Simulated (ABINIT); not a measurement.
# Beyond one shot: Mg2Si (Fm-3m)

Wanted: G0W0 and self-consistent gaps of Mg2Si (Fm-3m), with the cost of the cycles.

Program: ABINIT 10.8.3. Level of theory: PBE and many-body steps on it, plane waves. Results are calculated unless marked as measured.

**1. The starting structure**

It takes space group Fm-3m (No. 225, cubic). The conventional cell has a = 6.350 Å, b = 6.350 Å, c = 6.350 Å, α = 90.00°, β = 90.00°, γ = 90.00°. Mg has 4 Si at 2.75 Å nearest. Si has 8 Mg at 2.75 Å nearest. Farther neighbours are not listed.

As a file:

```cif
data_structure
_symmetry_space_group_name_H-M 'P 1'
_symmetry_Int_Tables_number 1
_cell_length_a 4.4901
_cell_length_b 4.4901
_cell_length_c 4.4901
_cell_angle_alpha 60.000
_cell_angle_beta 60.000
_cell_angle_gamma 60.000
_cell_volume 64.01
loop_
_atom_site_label
_atom_site_type_symbol
_atom_site_fract_x
_atom_site_fract_y
_atom_site_fract_z
_atom_site_occupancy
Mg1 Mg 0.25000 0.25000 0.25000 1
Mg2 Mg 0.75000 0.75000 0.75000 1
Si3 Si 0.00000 0.00000 0.00000 1
```

The cell and positions come from the Crystallography Open Database and are kept as given unless a step says otherwise.

**2. Empty states on the mesh, 4×4×4 mesh, 165 bands**

This step: ABINIT 10.8.3; DFT, PBE, plane waves, norm-conserving pseudopotentials.

The sums over transitions need many empty states on a uniform mesh; this step solves for them.

Contents of run.abi:

```
acell 3*1.0 Angstrom
rprim 
  -0.000000000000 3.175000000000 3.175000000000
  3.175000000000 -0.000000000000 3.175000000000
  3.175000000000 3.175000000000 -0.000000000000
ntypat 2
znucl 12 14
natom 3
typat 1 1 2
xred 
  0.250000000000 0.250000000000 0.250000000000
  0.750000000000 0.750000000000 0.750000000000
  0.000000000000 0.000000000000 0.000000000000
pp_dirpath "pseudos"
pseudos "Mg.upf, Si.upf"
ecut 38
ngkpt 4 4 4
nshiftk 1
shiftk 0 0 0
kptopt 1
chksymbreak 0
irdden 1
istwfk *1
nband 165
prtvol 0
optdriver 6
gwr_task "HDIAGO"
paral_kgb 0
occopt 1
indata_prefix "in"
outdata_prefix "out"
tmpdata_prefix "tmp"
```

On the command line:

```bash
OMP_NUM_THREADS=1 mpirun -n 4 abinit run.abi > log
```

Output:

```text
.Version 10.8.3 of ABINIT. v10.8.2 released Aug 2026.

 Symmetries : space group Fm -3 m (#225); Bravais cF (face-center cubic)
[... echo of the input left out ...]
== DATASET  1 ==================================================================
-   mpi_nproc: 4, omp_nthreads: 1 (-1 if OMP is not activated)

--- !DatasetInfo
iteration_state: {dtset: 1, }
dimensions: {natom: 3, nkpt: 8, mband: 165, nsppol: 1, nspinor: 1, nspden: 1, mpw: 4909, }
cutoff_energies: {ecut:  38.0, pawecutdg:  -1.0, }
[...]
Indirect band gap semiconductor
 Fundamental gap:     0.203 (eV)
   VBM:     4.112 (eV) at k: [ 0.0000E+00,  0.0000E+00,  0.0000E+00]
   CBM:     4.315 (eV) at k: [ 5.0000E-01,  5.0000E-01,  0.0000E+00]
 Direct gap:         1.861 (eV) at k: [ 0.0000E+00,  0.0000E+00,  0.0000E+00]

== END DATASET(S) ==============================================================
================================================================================

 -outvars: echo values of variables after computation  --------
           etotal      0.0000000000E+00
            nband         165
             nkpt           8
          spgroup         225
 [... the other variables as echoed above ...]

 Calculation completed.
```

The job ended after 2.5 min (4 MPI ranks of Intel Xeon 6975P-C (Granite Rapids), shared host; peak memory 5.3 GiB; 9.8 min of CPU time).

Numbers from this step:

* gap: 0.2028 eV
* k of the valence top: 0, 0, 0
* k of the conduction bottom: 0.5, 0.5, 0
* least direct gap: 1.861 eV
* k points computed: 8
* lowest point of the top converged band, above the valence top: 89.2123 eV

On this mesh the gap is 0.203 eV.

The density comes from a self-consistent run that is not shown.

**3. Screening, 4×4×4 mesh, 157 bands, screening to 163.3 eV**

The RPA dielectric matrix is built and inverted for each q.

This step: RPA screening on PBE, plane waves, norm-conserving pseudopotentials.

Edit run.abi of step 2 so:

```diff
@@ -21,10 +21,11 @@
 chksymbreak 0
-irdden 1
 istwfk *1
-nband 165
-prtvol 0
-optdriver 6
-gwr_task "HDIAGO"
-paral_kgb 0
 occopt 1
+irdwfk 1
+optdriver 3
+nband 157
+ecuteps 6
+inclvkb 2
+awtr 1
+symchi 1
 indata_prefix "in"
```

Output:

```text
.Version 10.8.3 of ABINIT. v10.8.2 released Aug 2026.

 Symmetries : space group Fm -3 m (#225); Bravais cF (face-center cubic)
[... echo of the input left out ...]
== DATASET  1 ==================================================================
-   mpi_nproc: 4, omp_nthreads: 1 (-1 if OMP is not activated)

--- !DatasetInfo
iteration_state: {dtset: 1, }
dimensions: {natom: 3, nkpt: 8, mband: 157, nsppol: 1, nspinor: 1, nspden: 1, mpw: 4909, }
cutoff_energies: {ecut:  38.0, pawecutdg:  -1.0, }
electrons: {nelect:   2.40000000E+01, charge:   0.00000000E+00, occopt:   1.00000000E+00, tsmear:   1.00000000E-02, }

 SCREENING: Calculation of the susceptibility and dielectric matrices

 Based on a program developped by R.W. Godby, V. Olevano, G. Onida, and L. Reining.
 Incorporated in ABINIT by V. Olevano, G.-M. Rignanese, and M. Torrent.
.Using double precision arithmetic ; gwpc =  8

[... cell and pseudopotentials left out ...]
--------------------------------------------------------------------------------

 ==== K-mesh for the wavefunctions ====
 Number of points in the irreducible wedge :     8
[... list of points left out ...]
 Together with 48 symmetry operations and time-reversal symmetry
 yields    64 points in the full Brillouin Zone.

 ==== Q-mesh for the screening function ====
 Number of points in the irreducible wedge :     8
[... list of points left out ...]
 Together with 48 symmetry operations and time-reversal symmetry
 yields    64 points in the full Brillouin Zone.

 setmesh: FFT mesh size selected  =    36x   36x   36
          total number of points  =        46656

 vcoul_init : cutoff-mode = AUXILIARY_FUNCTION
 q-points for optical limit:   1
     1)      0.000010    0.000020    0.000030

- screening: taking advantage of time-reversal symmetry
- Maximum band index for partially occupied states nbvw = 12
- Remaining bands to be divided among processors   nbcw = 145
- Number of bands treated by each node ~36

 Number of electrons calculated from density =   24.0000; Expected =   24.0000
 average of density, n =  0.055559
 r_s =    1.6257
 omega_plasma =   22.7370 [eV]

 calculating chi0 at frequencies [eV] :
  1    0.000000E+00    0.000000E+00
  2    0.000000E+00    2.273696E+01

--------------------------------------------------------------------------------
  q-point number  1        q = ( 0.000000, 0.000000, 0.000000) [r.l.u.]
--------------------------------------------------------------------------------
[... chi0 elements left out ...]
 For q-point:  0.000010 0.000020 0.000030
  dielectric constant =  27.7146
  dielectric constant without local fields =  31.6002

  Average fulfillment of the sum rule on Im[epsilon] for q-point    1 :     62.09  [%]
[... wings left out ...]
  q-point number  2        q = ( 0.250000, 0.000000, 0.000000) [r.l.u.]
--------------------------------------------------------------------------------
[... chi0 elements left out ...]
  Average fulfillment of the sum rule on Im[epsilon] for q-point    2 :     67.95  [%]

 [... 6 further q-points ...]
```

Run time: 86 s. Hardware: 4 MPI ranks; peak memory 1.7 GiB.

This step gave:

- ε∞ with local fields, on this mesh, along the program's q direction: 27.71
- the same without local fields: 31.60
- plasma frequency: 22.74 eV
- plane waves in the screening matrix: 307

Local fields lower ε∞ by 12 %.

**4. G0W0**

The self-energy is evaluated for the states that the input lists, and the levels follow from it, in one-shot runs by the linearised quasiparticle equation.

This step: G0W0 on PBE, plane waves, norm-conserving pseudopotentials.

Edit run.abi of step 3 so:

```diff
@@ -24,8 +24,17 @@
 irdwfk 1
-optdriver 3
+optdriver 4
 nband 157
+gwcalctyp 0
+ecutsigx 38
+symsigma 1
+nkptgw 2
+kptgw 
+  0.0000000000 0.0000000000 0.0000000000
+  0.5000000000 0.5000000000 0.0000000000
+bdgw 
+  10 16
+  11 14
 ecuteps 6
-inclvkb 2
-awtr 1
-symchi 1
+irdscr 1
+ppmodel 1
 indata_prefix "in"
```

Output:

```text
.Version 10.8.3 of ABINIT. v10.8.2 released Aug 2026.

 Symmetries : space group Fm -3 m (#225); Bravais cF (face-center cubic)
[... echo of the input left out ...]
== DATASET  1 ==================================================================
-   mpi_nproc: 4, omp_nthreads: 1 (-1 if OMP is not activated)

--- !DatasetInfo
iteration_state: {dtset: 1, }
dimensions: {natom: 3, nkpt: 8, mband: 157, nsppol: 1, nspinor: 1, nspden: 1, mpw: 4909, }
cutoff_energies: {ecut:  38.0, pawecutdg:  -1.0, }
electrons: {nelect:   2.40000000E+01, charge:   0.00000000E+00, occopt:   1.00000000E+00, tsmear:   1.00000000E-02, }

 SIGMA: Calculation of the GW corrections

 Based on a program developped by R.W. Godby, V. Olevano, G. Onida, and L. Reining.
 Incorporated in ABINIT by V. Olevano, G.-M. Rignanese, and M. Torrent.
.Using double precision arithmetic ; gwpc =  8

[... cell and pseudopotentials left out ...]
--------------------------------------------------------------------------------

 ==== K-mesh for the wavefunctions ====
 Number of points in the irreducible wedge :     8
[... list of points left out ...]
 Together with 48 symmetry operations and time-reversal symmetry
 yields    64 points in the full Brillouin Zone.

 ==== Q-mesh for screening function ====
 Number of points in the irreducible wedge :     8
[... list of points left out ...]
 Together with 48 symmetry operations and time-reversal symmetry
 yields    64 points in the full Brillouin Zone.

 vcoul_init : cutoff-mode = AUXILIARY_FUNCTION
 q-points for optical limit:   1
     1)      0.000010    0.000020    0.000030
 setmesh: FFT mesh size selected  =    48x   48x   48
          total number of points  =       110592

 Number of electrons calculated from density =   24.0000; Expected =   24.0000
 average of density, n =  0.055559
 r_s =    1.6257
 omega_plasma =   22.7370 [eV]

 === KS Band Gaps ===
  >>>> For spin  1
   Minimum direct gap =   1.8612 [eV], located at k-point      :   0.0000  0.0000  0.0000
   Fundamental gap    =   0.2028 [eV], Top of valence bands at :   0.0000  0.0000  0.0000
                                       Bottom of conduction at :   0.5000  0.5000  0.0000
 SIGMA fundamental parameters:
 PLASMON POLE MODEL  1
 number of plane-waves for SigmaX                 4909
 number of plane-waves for SigmaC and W            307
 number of plane-waves for wavefunctions          4909
 number of bands                                   157
 number of independent spin polarizations            1
 number of spinorial components                      1
 number of k-points in IBZ                           8
 number of q-points in IBZ                           8
 number of symmetry operations                      48
 number of k-points in BZ                           64
 number of q-points in BZ                           64
 number of frequencies for dSigma/dE                 9
 frequency step for dSigma/dE [eV]                0.25
 number of omega for Sigma on real axis              0
 max omega for Sigma on real axis  [eV]           0.00
 zcut for avoiding poles [eV]                     0.10

 EPSILON^-1 parameters (SCR file):
 dimension of the eps^-1 matrix on file            307
 dimension of the eps^-1 matrix used               307
 number of plane-waves for wavefunctions          4909
 number of bands                                   157
 number of q-points in IBZ                           8
 number of frequencies                               2
 number of real frequencies                          1
 number of imag frequencies                          1

 matrix elements of self-energy operator (all in [eV])

 Perturbative Calculation

--- !SelfEnergy_ee
iteration_state: {dtset: 1, }
kpoint     : [   0.000,    0.000,    0.000, ]
spin       : 1
KS_gap     :    1.861
QP_gap     :    2.341
Delta_QP_KS:    0.480
data: !SigmaeeData |
     Band     E0 <VxcDFT>   SigX SigC(E0)      Z dSigC/dE  Sig(E)    E-E0       E
       10   4.112 -10.076 -11.371   0.554   0.754  -0.327 -10.635  -0.559   3.554
       11   4.112 -10.076 -11.371   0.554   0.754  -0.327 -10.635  -0.559   3.554
       12   4.112 -10.076 -11.371   0.554   0.754  -0.327 -10.635  -0.559   3.554
       13   5.974  -9.239  -5.128  -4.213   0.763  -0.310  -9.317  -0.078   5.895
       14   6.676  -9.526  -5.406  -3.952   0.764  -0.309  -9.398   0.127   6.804
       15   6.676  -9.526  -5.406  -3.952   0.764  -0.309  -9.398   0.127   6.804
       16   6.676  -9.526  -5.406  -3.952   0.764  -0.309  -9.398   0.127   6.804

--- !SelfEnergy_ee
iteration_state: {dtset: 1, }
kpoint     : [   0.500,    0.500,    0.000, ]
spin       : 1
KS_gap     :    2.150
QP_gap     :    2.569
Delta_QP_KS:    0.419
data: !SigmaeeData |
     Band     E0 <VxcDFT>   SigX SigC(E0)      Z dSigC/dE  Sig(E)    E-E0       E
       11   2.165  -9.784 -11.911   1.380   0.743  -0.347 -10.339  -0.555   1.610
       12   2.165  -9.784 -11.911   1.380   0.743  -0.347 -10.339  -0.555   1.610
       13   4.315  -7.735  -4.391  -3.520   0.777  -0.287  -7.871  -0.136   4.179
       14   4.520  -9.451  -5.929  -3.480   0.770  -0.299  -9.419   0.033   4.552

== END DATASET(S) ==============================================================
================================================================================

 -outvars: echo values of variables after computation  --------
           etotal      0.0000000000E+00
            nband         157
             nkpt           8
          spgroup         225
 [... the other variables as echoed above ...]

 Calculation completed.
```

Wall time 27 s (4 MPI ranks); peak memory 1.7 GiB.

This step gave:

| Property | Result |
| --- | --- |
| G0W0 gap on the points computed | 0.6250 eV |
| starting gap on the mesh | 0.2028 eV |
| k of the valence top | 0, 0, 0 |
| k of the conduction bottom | 0.5, 0.5, 0 |
| Z at the valence top | 0.754 |
| Z at the conduction bottom | 0.777 |
| least direct G0W0 gap on the computed points | 2.341 eV |

The gap on the mesh goes from 0.20 eV to 0.63 eV, a correction of +0.42 eV.

**5. QSGW, cycle 1**

This step: QSGW on PBE, plane waves, norm-conserving pseudopotentials.

Edit run.abi of step 4 so:

```diff
@@ -26,12 +26,24 @@
 nband 157
-gwcalctyp 0
+gwcalctyp 28
 ecutsigx 38
-symsigma 1
-nkptgw 2
+symsigma 0
+nkptgw 8
 kptgw 
   0.0000000000 0.0000000000 0.0000000000
+  0.2500000000 0.0000000000 0.0000000000
+  0.5000000000 0.0000000000 0.0000000000
+  0.2500000000 0.2500000000 0.0000000000
+  0.5000000000 0.2500000000 0.0000000000
+  -0.2500000000 0.2500000000 0.0000000000
   0.5000000000 0.5000000000 0.0000000000
+  -0.2500000000 0.5000000000 0.2500000000
 bdgw 
-  10 16
-  11 14
+  9 18
+  9 18
+  9 18
+  9 18
+  9 18
+  9 18
+  9 18
+  9 18
 ecuteps 6
@@ -39,2 +51,3 @@
 ppmodel 1
+rhoqpmix 0.3
 indata_prefix "in"
```

Output:

```text
.Version 10.8.3 of ABINIT. v10.8.2 released Aug 2026.

 Symmetries : space group Fm -3 m (#225); Bravais cF (face-center cubic)
[... echo of the input left out ...]
== DATASET  1 ==================================================================
-   mpi_nproc: 4, omp_nthreads: 1 (-1 if OMP is not activated)

--- !DatasetInfo
iteration_state: {dtset: 1, }
dimensions: {natom: 3, nkpt: 8, mband: 157, nsppol: 1, nspinor: 1, nspden: 1, mpw: 4909, }
cutoff_energies: {ecut:  38.0, pawecutdg:  -1.0, }
electrons: {nelect:   2.40000000E+01, charge:   0.00000000E+00, occopt:   1.00000000E+00, tsmear:   1.00000000E-02, }

 SIGMA: Calculation of the GW corrections

 Based on a program developped by R.W. Godby, V. Olevano, G. Onida, and L. Reining.
 Incorporated in ABINIT by V. Olevano, G.-M. Rignanese, and M. Torrent.
.Using double precision arithmetic ; gwpc =  8

[... cell and pseudopotentials left out ...]
--------------------------------------------------------------------------------

 ==== K-mesh for the wavefunctions ====
 Number of points in the irreducible wedge :     8
[... list of points left out ...]
 Together with 48 symmetry operations and time-reversal symmetry
 yields    64 points in the full Brillouin Zone.

 ==== Q-mesh for screening function ====
 Number of points in the irreducible wedge :     8
[... list of points left out ...]
 Together with 48 symmetry operations and time-reversal symmetry
 yields    64 points in the full Brillouin Zone.

 vcoul_init : cutoff-mode = AUXILIARY_FUNCTION
 q-points for optical limit:   1
     1)      0.000010    0.000020    0.000030
 setmesh: FFT mesh size selected  =    48x   48x   48
          total number of points  =       110592

 Number of electrons calculated from density =   24.0000; Expected =   24.0000
[...]
spin       : 1
KS_gap     :    2.150
QP_gap     :    2.723
Delta_QP_KS:    0.572
data: !SigmaeeData |
     Band     E_DFT   <VxcDFT>   E(N-1)  <Hhartree>   SigX  SigC[E(N-1)]    Z     dSigC/dE  Sig[E(N)]  DeltaE  E(N)_pert E(N)_diago
[...]
--- !SelfEnergy_ee
iteration_state: {dtset: 1, }
kpoint     : [  -0.250,    0.500,    0.250, ]
spin       : 1
KS_gap     :    5.333
QP_gap     :    5.809
Delta_QP_KS:    0.476
data: !SigmaeeData |
     Band     E_DFT   <VxcDFT>   E(N-1)  <Hhartree>   SigX  SigC[E(N-1)]    Z     dSigC/dE  Sig[E(N)]  DeltaE  E(N)_pert E(N)_diago
[...]
17    12.573    -9.196    12.573    21.769    -3.401    -6.099     1.000     0.000    -9.500    -0.304    12.269    12.269
       18    12.573    -9.196    12.573    21.769    -3.401    -6.099     1.000     0.000    -9.501    -0.305    12.269    12.269

 New Fermi energy :        1.380264E-01 Ha ,    3.755891E+00 eV

 === QP Band Gaps ===
  >>>> For spin  1
   Minimum direct gap =   2.4998 [eV], located at k-point      :   0.0000  0.0000  0.0000
   Fundamental gap    =   0.7690 [eV], Top of valence bands at :   0.0000  0.0000  0.0000
                                       Bottom of conduction at :   0.5000  0.5000  0.0000

 writing QP data on file : out_QPS

 Convergence of QP corrections
 >>>>> For spin  1 <<<<<
.  kptgw no:  1; Maximum DeltaE = (   0.000   0.000) for band index:  2
.  kptgw no:  2; Maximum DeltaE = (  -0.741   0.000) for band index:  2
.  kptgw no:  3; Maximum DeltaE = (  -0.712  -0.000) for band index:  2
[...]
.  kptgw no:  7; Maximum DeltaE = (  -0.706  -0.000) for band index:  2
.  kptgw no:  8; Maximum DeltaE = (  -0.747  -0.001) for band index:  2

== END DATASET(S) ==============================================================
================================================================================

 -outvars: echo values of variables after computation  --------
           etotal      0.0000000000E+00
            nband         157
             nkpt           8
          spgroup         225
 [... the other variables as echoed above ...]

 Calculation completed.
```

The job ended after 8.1 min (4 MPI ranks; peak memory 1.9 GiB).

Numbers from this step:

| Property | Result |
| --- | --- |
| quasiparticle gap on the mesh | 0.7690 eV |
| gap of the density functional on the mesh | 0.2028 eV |
| k of the valence top | 0, 0, 0 |
| k of the conduction bottom | 0.5, 0.5, 0 |
| Z at the valence top | 1 |
| Z at the conduction bottom | 1 |
| least direct quasiparticle gap on the computed points | 2.500 eV |

Against G0W0 in ABINIT (4×4×4 mesh, 157 bands, screening to 163.3 eV, Godby-Needs plasmon pole), the gap moves by +0.144 eV.

[end of part 1 of 3]

[Paths, hosts, dates, memory and timing lines, banners, echoed tables and standing remarks are left out of the program output.]

[Logs are printed without paths, hosts, clocks, repeated set-up lines and the standing remarks that a program may print on its own settings, such as how far it seeks lower states.]

[Runs of the session that timed out or met a known fault of the program may be left out.]

[Hosts, paths, dates, database ids (printed as entryN), source tags and the programs' standing remarks are cut or masked in the printed files.]

[G0W0 gaps are taken among the corrected bands and points alone; a level outside them can change the order at an edge.]

[Where the unnamed code stands beside ABINIT at settings called matched, ABINIT's density can come from a denser mesh and the files from another edition; pairs whose starting gaps differed by over 0.03 eV were left out, so agreement reads better than it is.]
